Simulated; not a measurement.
# The substitutional impurity Zn_Li in LiF (Fm-3m) at charge +1, part 2 of 2

How does the lattice of LiF (Fm-3m) respond to Zn_Li at charge +1, and which states lie at the filling edge? The model is a cell of 54 host atoms with 1 Li taken out and 1 Zn put in.

Plane-wave PAW DFT, PBEsol; relaxation and single points of a defect supercell at fixed charge in a uniform background.

So far: The starting structure; Geometry, PBEsol.

### 3. Single point on the relaxed structure

Level of this step: plane-wave PAW DFT, PBEsol; single point of a charged defect supercell on the structure relaxed with PBEsol; PAW set soft_1.

Defect states can disperse in a cell of this size, so the energy is taken again at a 2×2×2 shifted mesh, on the relaxed structure. This run also reports how far each state near the gap is spread.

The sampling is now a 2×2×2 shifted mesh.

File qp1.point/input.yaml:

```yaml
crystal:
  checkpoint: "../qp1.relax.run"
  host: checkpoint
total_charge: 1
basis:
  ecutwfc: 420
  xc_grid: 2
hamiltonian:
  xc: pbesol
  pseudopotentials: { kind: paw, paw: { folder: soft_1 }, xc_functional: pbe }
kpoints:
  mp_grid: { grid: [2, 2, 2], shift: [0.5, 0.5, 0.5] }
scf:
  occupations: { method: fermi_dirac, width: 0.01 }
  max_iter: 60
output:
  forces: true
  eigenvalues: true
  charged_corrections:
    epsilon: 2.09
    static_epsilon: 9.46
    defect_position: [0.666667, 0.666667, 0.333333]
  eigenstates: { localisation: true }
  populations: true
  band_densities: [{ bands: [v1, v1] }, { bands: [c1, c1] }]
  write_density: true
  write_potential: true
  volumetric_format: npy
checkpoint:
  read: "../qp1.relax.run"
  write: "../qp1.point.run"
  compress: false
  write_wavefunctions: false
  write_every: 100000
```

Command:

```bash
dft run input.yaml --threads 4 --pin off --max-ram 7536MiB --backend cpu --events-out ev --progress --plain --runs-dir out
```

Numbers of over 12 decimals in the logs are rounded to 6 here.

Output:

```text
[...]
crystal.checkpoint: the structure is that of <dir>, a `relax` run, at its step 4: its result, under pbesol at a charge of 1 e; 54 atoms read, 0 with a starting moment; crystal.structure_sha256 for this input is
[...]
Crystal: 54 atoms, lattice volume = 434.138 Å³
Basis set: ecut = 420 eV, 8441 PW (Γ), exchange–correlation on 120×120×120 points (8 copies of the dense FFT grid, shifted against one another)
Bands: 193, of which v1, the nominal top of the filled ones, is band 139 counted from 1 (138 counted from 0)
Symmetry: 1 space group operations
[...]
k-points: 4 of 8 (time reversal used)
[...]
Stability of the state it starts from, as read at its close in the unpolarized treatment: not read negative (Ritz values of 1 − χ₀K, real part plus size of imaginary part, from 1.1 to 1.2, by its mixing steps under no symmetry)
[...]
iter 1 solved again at ethr=8.63e-7 eV; its pass at ethr=3.10e-3 eV (dr2=2.40e-3 eV) is discarded
[...]
SCF iter   6: F=-30257.607714 eV  HF=-30257.607714 eV  |F-HF|=6.69e-10  |Δ(HF+E_count)|=   2.68e-7  Δρ=2.29e-6  dr2=9.98e-9  ethr=3.60e-11  ⟨swp⟩=18.0  Hψ=5927  notcnv=0
SCF 1 converged in 6 iterations: F = -30257.607714 eV  dr2 = 9.98e-9
[...]
SCF converged after 6 iterations
Free energy (F): -30257.607714 eV
[...]
Internal energy: -30257.607714 eV  (E = F + TS)
E sigma→0 (E₀):  -30257.607714 eV
Fermi energy:    5.339783 eV
[...]
--- Forces (eV/Å), atoms counted from 1 ---
  atom   1  Li     0.00152983     0.00151966    -0.00060136
  atom   2  F     -0.00233244    -0.00317060    -0.00066284
  [... 6 atoms left out ...]
  atom   9  Li     0.00283938    -0.00269790     0.00046324
  [... 3 atoms left out ...]
  atom  13  Li     0.00322535    -0.00013529    -0.00253636
  [... 14 atoms left out ...]
  atom  28  F      0.02612992     0.02078007    -0.01459263
  [... 3 atoms left out ...]
  atom  32  F      0.02066058    -0.01429900     0.02169461
  [... 1 atom left out ...]
  atom  34  F      0.01455605    -0.02016891    -0.02614719
  [... 9 atoms left out ...]
  atom  44  F     -0.01439092     0.01952464     0.02548852
  [... 1 atom left out ...]
  atom  46  F     -0.01956411     0.01491316    -0.02152148
  atom  47  Li     0.00057536    -0.00230165     0.00321597
  [... 2 atoms left out ...]
  atom  50  F     -0.02582789    -0.02120664     0.01423200
  atom  51  Zn    -0.00038404     0.00057492     0.00012247
  [... 3 atoms left out ...]
  max |Σ_I F_I| component: 1.90e-6 eV/Å
--- Charged-cell corrections in eV (Makov–Payne, q = +1.000 e, ε = 2.090 of the electrons, 9.460 with the ions) ---
[...]
E_corr1          = +1.314032  (monopole, q²α_M/2εL)
  F Makov-Payne    = n/a  (the rows are of the electrons' constant alone; dft place-levels tells what screens the charge)
[...]
--- Band table (eV) ---
[...]
[... further k-points left out ...]
--- Löwdin populations: 54 sites ---
  site symbol       q [e]
     0     Li      2.2164
     1      F      7.7181
  [... 6 atoms left out ...]
     8     Li      2.2224
  [... 3 atoms left out ...]
    12     Li      2.2224
  [... 14 atoms left out ...]
    27      F      7.6963
  [... 3 atoms left out ...]
    31      F      7.6963
  [... 1 atom left out ...]
    33      F      7.6963
  [... 9 atoms left out ...]
    43      F      7.6963
  [... 1 atom left out ...]
    45      F      7.6963
    46     Li      2.2224
  [... 2 atoms left out ...]
    49      F      7.6963
    50     Zn     10.4399
  [... 3 atoms left out ...]
  spilling = 0.005760 (of n_electrons = 278.000000)
--- Band densities, each state counted as filled ---
  window                                       electrons  max residual (eV)  cut levels
  bands: [v1, v1]                               2.000000            5.4e-10           1
  bands: [c1, c1]                               2.000000             4.1e-4           0
```

Run time: 29 s. Hardware: 4 threads of Arm Neoverse V1, shared host; peak memory 1.8 GiB; 1.8 min of CPU time.

Under PBEsol at a 2×2×2 shifted mesh the largest force component on this structure is 0.03 eV/Å.

States next to the filling edge at the first k-point, on the run's own zero (eigenstates.tsv). The participation number counts the atoms that a state is spread over, of 54; bands count from 0.

```csv
spin,band,energy (eV),occupation,participation,largest share on,share
both,133,1.214,2.00,17.0,F12,0.09
both,134,1.214,2.00,17.0,F2,0.10
both,135,1.305,2.00,21.6,F6,0.07
both,136,1.305,2.00,21.5,F6,0.07
both,137,1.683,2.00,5.0,Zn51,0.37
both,138,1.683,2.00,5.0,Zn51,0.37
both,139,8.977,0.00,8.8,Zn51,0.28
both,140,11.164,0.00,49.5,Zn51,0.05
both,141,11.683,0.00,44.7,Zn51,0.05
both,142,11.835,0.00,31.6,Zn51,0.08
both,143,11.838,0.00,31.8,Zn51,0.08
```

Under PBEsol at the first k-point of a 2×2×2 shifted mesh, the highest filled state is spread over 5 of 54 atoms, and the lowest empty one, 7.29 eV above it, is spread over 9 of 54 atoms.

Löwdin populations of the atoms near the centre, and their excess over far atoms of the same element, which can also hold differences between inequivalent host sites (the log counts sites from 0):

```csv
atom,distance from the centre (Å),electrons,excess
Zn51,0.00,10.440,-
F44,2.01,7.696,-0.022
F46,2.01,7.696,-0.022
F28,2.01,7.696,-0.022
F32,2.01,7.696,-0.022
F50,2.01,7.696,-0.022
F34,2.01,7.696,-0.022
Li9,2.91,2.222,0.005
```

Smooth density of the highest filled band in the ac plane at fractional y = 0.667, through the centre, with atoms of Li and Zn within 0.45 Å of it.

Ten steps, logarithmic in the rise over the least value, from '_' (0.0 Å⁻³) to '@' (2.4 Å⁻³), each cell a mean:
```
________________________________________________
________________________________________________
________________________________________________
________________________________________________
________________________________________________
________________________________________________
________________________________________________
________________________________________________
________________________________________________
________________________________________________
________________________________________________
________________________________________________
________________________________________________
____________________________::::..______________
____________________________==##**::____________
____________________________==@@@@**..__________
____________________________..##@@##::__________
______________________________::====::__________
________________________________________________
________________________________________________
________________________________________________
________________________________________________
________________________________________________
________________________________________________
```
Columns run along a (8.5 Å), rows up along c (8.5 Å). Atoms in or near the plane, at fractional coordinates: Li at (0.01, 0.99), Li at (0.01, 0.33), Li at (0.00, 0.67), Li at (0.33, 0.00), Li at (0.32, 0.33), Li at (0.32, 0.68), Li at (0.67, 0.99), Zn at (0.67, 0.33), Li at (0.67, 0.68).

Smooth density of the lowest empty band in the ac plane at fractional y = 0.667, through the centre, with atoms of Li and Zn within 0.45 Å of it.

Ten steps, logarithmic in the rise over the least value, from '_' (0.00 Å⁻³) to '@' (0.20 Å⁻³), each cell a mean:
```
::::__________________________..::............__
__..____________________________..______....____
________________________________________________
________________________________________________
________________________________________________
________________________________________________
____________..::..__........__..::______________
______________::....::::::::....::..____________
________________..::::::::::::::..______________
______________....::------------::::....________
____________....::--==============--::....______
____________....::--==++********++==--::....____
______________..::--==++##%%%%%%##**==--::....__
______________..::--==++##%%%%%%%%##**==--::..__
..______________..--==++##%%######%%%%**==--::__
::::________..::::::--++**%%##@@@@##%%##++==--..
....__________......--==++##%%%%@@##%%%%**==--::
..__________________::--==**##%%####%%%%**==--::
::..________________..::--==**##%%%%%%%%**==--::
::..________________....::--==++**######**==--::
::..__________________....::--==++++++++++==--::
....____________________....::----========----::
..__________________________....::----------::::
..____________________________......::::::::....
```
Columns run along a (8.5 Å), rows up along c (8.5 Å). Atoms in or near the plane, at fractional coordinates: Li at (0.01, 0.99), Li at (0.01, 0.33), Li at (0.00, 0.67), Li at (0.33, 0.00), Li at (0.32, 0.33), Li at (0.32, 0.68), Li at (0.67, 0.99), Zn at (0.67, 0.33), Li at (0.67, 0.68).

Valence density in the ac plane at fractional y = 0.667, through the centre, with atoms of Li and Zn within 0.45 Å of it. It is the smooth field of the valence electrons, not physical close to the nuclei.

Ten steps, logarithmic in the rise over the least value, from '0' (0 e/Å³) to '9' (29 e/Å³), each cell a mean:
```
651000046400000565000003
331000002200000133000000
000000000000000000000000
000000000000000000000000
000000000000000000000000
000000110000000100000000
410000354000002551000024
640000366300001664000026
641000045300000354000004
220000001100000011000000
000000000000000000000000
000000000000000000000000
000000000000001100000000
000000000000013321000000
410000343000025763100014
750000366200014997200015
651000156300002797310003
220000012100001355310000
000000000000000012100000
000000000000000000000000
000000000000000000000000
000000000000000000000000
300000244000001430000013
640000266300002663000015
```
Columns run along a (8.5 Å), rows up along c (8.5 Å). Atoms in or near the plane, at fractional coordinates: Li at (0.01, 0.99), Li at (0.01, 0.33), Li at (0.00, 0.67), Li at (0.33, 0.00), Li at (0.32, 0.33), Li at (0.32, 0.68), Li at (0.67, 0.99), Zn at (0.67, 0.33), Li at (0.67, 0.68).

From the caveats of place-levels on the PBEsol run of this state at a 2×2×2 shifted mesh, each cut to its opening words:

- charge +1: it parts from the run at its places by a charge that spreads by about 1.3 Å along one vector (1.2 Å or more is wide), by its potential at epsilon 2.09, taken [...]
- charge +1: its alignment with the host at atomic sites is doubtful: the cell is too small to show whether the defect's potential has decayed: take a larger one

### 4. What came out

```
charge                                                                 : +1
total moment                                                           : none, the run has no spin polarisation
energy gained in the first finished relaxation of this state as set up : 0.73 eV, from the randomly displaced start
largest displacement from the ideal sites                              : 0.08 Å
neighbours of Zn51                                                     : F 2.01, F 2.01, F 2.01, F 2.01, F 2.01, F 2.01 Å
move of Zn51 off its site                                              : 0.00 Å
highest filled state at the first k-point                              : spread over 5 of 54 atoms
lowest empty state at the first k-point                                : 7.29 eV above it, spread over 9 of 54 atoms
```

What this shows: At charge +1 the cell relaxes by 0.73 eV from its start (a figure that depends in part on that start) in its first finished relaxation; after the last one (PBEsol) atoms stand up to 0.08 Å from the ideal sites; at the first k-point the highest filled state is spread over 5 of 54 atoms and the lowest empty one lies 7.29 eV above it. place-levels (PBEsol) holds charge +1 at 0 μB, and puts (+1/0) at 6.59 eV (no change of the lowest state) above the valence top, with a gap of 9.06 eV. The energy fell by 0.735 eV from the randomly displaced start; against the sites as typed, Li45 ends farthest off, by 0.08 Å, once the mean shift is taken out. Against a neutral run at the same places, place-levels reads the difference in charge as wide (1.26 Å where it is widest against the cell, wide from 1.20 Å); the carrier so read can be that of either run. Keep in mind: the images are only 8.5 Å apart; PBEsol makes the gap too small and tends to spread out bound carriers.

[Logs are printed without paths, hosts, clocks, repeated set-up lines and the standing remarks that a program may print on its own settings, such as how far it seeks lower states.]

[Hosts, paths, dates, database ids (printed as entryN), source tags and the programs' standing remarks are cut or masked in the printed files.]

[A defect's name tells the site on which it was built; relaxed atoms can leave that site.]

[For some hosts the program warned that the k-mesh of the response run may be too coarse for force constants and the static dielectric constant; such warnings are not shown here.]
